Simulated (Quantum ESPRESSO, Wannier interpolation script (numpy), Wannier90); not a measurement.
# GaCo: cost and accuracy of the Hall conductivities, part 2 of 2

Cheaper and tighter settings are run for GaCo. Which results move, and what do they cost?

Quantum ESPRESSO and Wannier90; PBE, plane waves, spinors with spin–orbit coupling; Wannier interpolation.

So far. Step 2 (SCF on spinors, Quantum ESPRESSO): The largest moment ends at 0.28 μB, far under the largest typed one.

**7. The state with spin–orbit coupling, Quantum ESPRESSO**

Level of this step: PBE plane-wave DFT on spinors with spin-orbit coupling, PseudoDojo norm-conserving fully relativistic potentials (Quantum ESPRESSO).

The chain is run anew with the cutoff, the self-consistent mesh, the Wannier mesh and the top of the frozen window raised together, so their effects aren't told apart.

Starting order: parallel moments, majority spin along (0.00, 0.00, 1.00).

The input, scf.in:

```
&control
  calculation = 'scf', prefix = 'w', outdir = './tmp', pseudo_dir = './pseudo'
/
&system
  ibrav = 0, nat = 2, ntyp = 2
  ecutwfc = 82
  occupations = 'smearing', smearing = 'fd', degauss = 0.003675
  nbnd = 47
  noncolin = .true., lspinorb = .true.
  starting_magnetization(2) = 0.176, angle1(2) = 0.0000, angle2(2) = 0.0000
/
&electrons
  conv_thr = 1e-09, mixing_beta = 0.4, mixing_mode = 'plain', electron_maxstep = 100
/
CELL_PARAMETERS angstrom
 2.87800000 0.00000000 0.00000000
 0.00000000 2.87800000 0.00000000
 0.00000000 0.00000000 2.87800000
ATOMIC_SPECIES
 Ga 1.0 Ga.upf
 Co 1.0 Co.upf
ATOMIC_POSITIONS crystal
 Ga 0.50000000 0.50000000 0.50000000
 Co 0.00000000 0.00000000 0.00000000
K_POINTS automatic
 7 7 7 0 0 0
```

Run with:

```
$ OMP_NUM_THREADS=1 mpirun -n 4 pw.x -nk 4 -in scf.in > scf.out
```

Output:

```text
[excerpt: banner, timings and solver notes left out]
[banner, memory and clock lines left out]
     bravais-lattice index     =            0
     lattice parameter (alat)  =       5.4386  a.u.
     unit-cell volume          =     160.8677 (a.u.)^3
     number of atoms/cell      =            2
     number of atomic types    =            2
     number of electrons       =        30.00
[...]
xc contribution           =     -98.11480534 Ry
     ewald contribution        =    -304.10919680 Ry
     total magnetization       =    -0.00    -0.00     0.13 Bohr mag/cell
     absolute magnetization    =     0.15 Bohr mag/cell
     convergence has been achieved in  17 iterations
     XML data file, charge density, pseudopotentials, collected wavefunctions
                                        0.00s GPU  (     611 calls)
                                        0.00s GPU  (     611 calls)
[key lines of the parts left out:]
!    total energy              =    -458.98795317 Ry
the Fermi energy is    18.0724 ev
```

Elapsed: 34 s, on 4 MPI ranks of Arm Neoverse V2, shared host.

Read from the output:

```
Fermi energy           : 18.07 eV
magnetization          : 0, 0, 0.13 μB
absolute magnetization : 0.15 μB
```

The largest moment falls to 0.14 μB, under the 0.15 μB that was set as the limit, so the next steps treat the state as non-magnetic and average over time reversal.

Against the run before, the free energy moves by -152 meV an atom.

**8. Wannier90**

Wannier90 is run for this member, with no localisation steps.

The input, w.win:

```
num_wann = 26
num_bands = 54
exclude_bands = 1-18
dis_win_max = 58.32
dis_froz_max = 21.07
dis_num_iter = 40
dis_conv_tol = 1e-7
dis_mix_ratio = 0.8
num_iter = 0
conv_tol = 1e-6
conv_window = 4
num_print_cycles = 50
guiding_centres = true
spinors = true
spn_formatted = true
write_u_matrices = true
begin projections
f=0.500000,0.500000,0.500000:s;p
f=0.000000,0.000000,0.000000:s;p;d
end projections
begin unit_cell_cart
ang
 2.87800000 0.00000000 0.00000000
 0.00000000 2.87800000 0.00000000
 0.00000000 0.00000000 2.87800000
end unit_cell_cart
begin atoms_frac
Ga 0.50000000 0.50000000 0.50000000
Co 0.00000000 0.00000000 0.00000000
end atoms_frac
mp_grid = 5 5 5
begin kpoints
 0.0000000000 0.0000000000 0.0000000000
 0.0000000000 0.0000000000 0.2000000000
 0.0000000000 0.0000000000 0.4000000000
 ... (the rest of the uniform mesh)
end kpoints
```

Run with:

```
$ OMP_NUM_THREADS=1 mpirun -n 4 wannier90.x w > wannier90.out
```

Output:

```text
[excerpt: banners, tables of k-points and intermediate centres left out]
                                    SYSTEM
                                    ------
                              Lattice Vectors (Ang)
                    a_1     2.878000   0.000000   0.000000
                    a_2     0.000000   2.878000   0.000000
                    a_3     0.000000   0.000000   2.878000
                   Unit Cell Volume:      23.83814  (Ang^3)
                        Reciprocal-Space Vectors (Ang^-1)
                    b_1     2.183178   0.000000   0.000000
[...]
 All done: wannier90 exiting
```

Wannier90's subspace iteration was stopped at its cap, which is common practice; the check of the interpolation is the first test of the model.

Numbers from this step:

```
gauge-invariant spread : 17.83 Å²
diagonal spread        : 9.60e-5 Å²
off-diagonal spread    : 13.56 Å²
total spread           : 31.40 Å²
```

**9. Sums over the zone**

The same sums are made on Wannier90's model.

The input, berry.in:

```
seed = w
model = wannier90
reduce_mesh = true
fermi_energy = 18.07238
temperature = 200
threads = 4
electrons = 12
meshes = 35 35 35  75 75 75  110 110 110
outer_window = 5.75 58.32
frozen_window = 5.75 21.07
l_leaves_out = 4  # p shells of the metals
broadening = 0.1
```

Run with:

```
$ python berry.py berry.in
```

Output:

```text
Wannier interpolation of Berry-phase quantities

 bands 54, functions 26, k-points 125 (5 5 5), neighbours 6
 states in the outer window: 46 to 52; frozen: 12 to 16
 subspace: Omega_I = 17.8342 A^2 [...]; least singular value of the projections 3.60e-01; [...]; share on the trial orbitals 0.9695
 total spread 31.3964 A^2
   n      centre (A)                     spread (A^2)
   1    1.4390    1.4390    1.4390     1.5558
   2    1.4390    1.4390    1.4390     1.5553
   3    1.4390    1.4390    1.4390     1.4561
   4    1.4390    1.4390    1.4390     1.4560
   5    1.4390    1.4390    1.4390     1.4560
   6    1.4390    1.4390    1.4390     1.4560
[...]
sums are averaged over 96 operations of the point group (48 with time reversal)
 Fermi level of the model for 12 electrons at 200 K: 18.0575 eV (-15 meV from the typed one)
 model ready after 4 s

 anomalous Hall conductivity at the Fermi level (S/cm)
   mesh            T = 0: yz          zx          xy    |  T: yz          zx          xy       seconds   points summed
   35   35   35          0.0         0.0         0.0  |         0.0         0.0         0.0      15.2     42875
   75   75   75          0.0         0.0         0.0  |         0.0         0.0         0.0       5.4     15000
  110  110  110          0.0         0.0         0.0  |         0.0         0.0         0.0      16.4     45500
 mesh 35 35 35: spin Hall z:xy x:yz y:zx     125.9     125.9     125.9; orbital     964.7     964.7     964.7; Nernst   0.000   0.000   0.000
 mesh 75 75 75: spin Hall z:xy x:yz y:zx     126.3     126.3     126.3; orbital     966.7     966.7     966.7; Nernst   0.000   0.000   0.000
 mesh 110 110 110: spin Hall z:xy x:yz y:zx     122.7     122.7     122.7; orbital     967.1     967.1     967.1; Nernst   0.000   0.000   0.000
 largest part removed by the averaging on the shifted mesh 35 35 35 (noise of model and mesh): ahc 20, shc 35, ohc 13

 at the Fermi level, T = 200 K: states below 12.000, density of states 1.463 /eV a cell
[...]
plasma energies xx yy zz (eV):    4.062    4.062    4.062
[...]
spin Hall conductivity ((hbar/e) S/cm); rows current, columns field
   x         0.0        0.0        0.0
             0.0        0.0      122.7
             0.0     -122.7        0.0
   y         0.0        0.0     -122.7
             0.0        0.0        0.0
           122.7        0.0        0.0
   z         0.0      122.7        0.0
          -122.7        0.0        0.0
             0.0        0.0        0.0
 orbital (atom-centred) Hall conductivity ((hbar/e) S/cm); rows current, columns field
   x         0.0        0.0        0.0
             0.0        0.0      967.1
             0.0     -967.1        0.0
   y         0.0        0.0     -967.1
             0.0        0.0        0.0
           967.1        0.0        0.0
   z         0.0      967.1        0.0
          -967.1        0.0        0.0
             0.0        0.0        0.0
[...]
done after 41 s
```

Run time: 42 s. Hardware: 4 threads; peak memory 0.38 GiB; 2.6 min of CPU time.

The model could not be held against a path, so its sums are not taken as properties.

Numbers from this step:

```yaml
least_singular_value_of_the_projections: 0.3603
```

**10. What came out**

| Property | Result |
| --- | --- |
| comparison | none obtained |

What this shows: Fewer than two runs gave values that stand (979.6 eV, SCF 6×6×6, Wannier 4×4×4: the model could not be checked on a path and 1115.7 eV, SCF 7×7×7, Wannier 5×5×5: the model could not be checked on a path), so the series gives no comparison.

[Logs and program files are shortened in this print: banners, set-up blocks, solver, clock and traceback lines can be left out without a mark of their own.]

[Logs are printed without paths, hosts, clocks, repeated set-up lines and the standing remarks that a program may print on its own settings, such as how far it seeks lower states.]

[Hosts, paths, dates, database ids (printed as entryN), source tags and the programs' standing remarks are cut or masked in the printed files.]

[Where a cell is said to come from a database of computed structures, the database is the Materials Project.]

[Lattice constants of own cells that a recipe calls measured were typed without a cited source.]

[This study's Quantum ESPRESSO runs used version 7.5.]
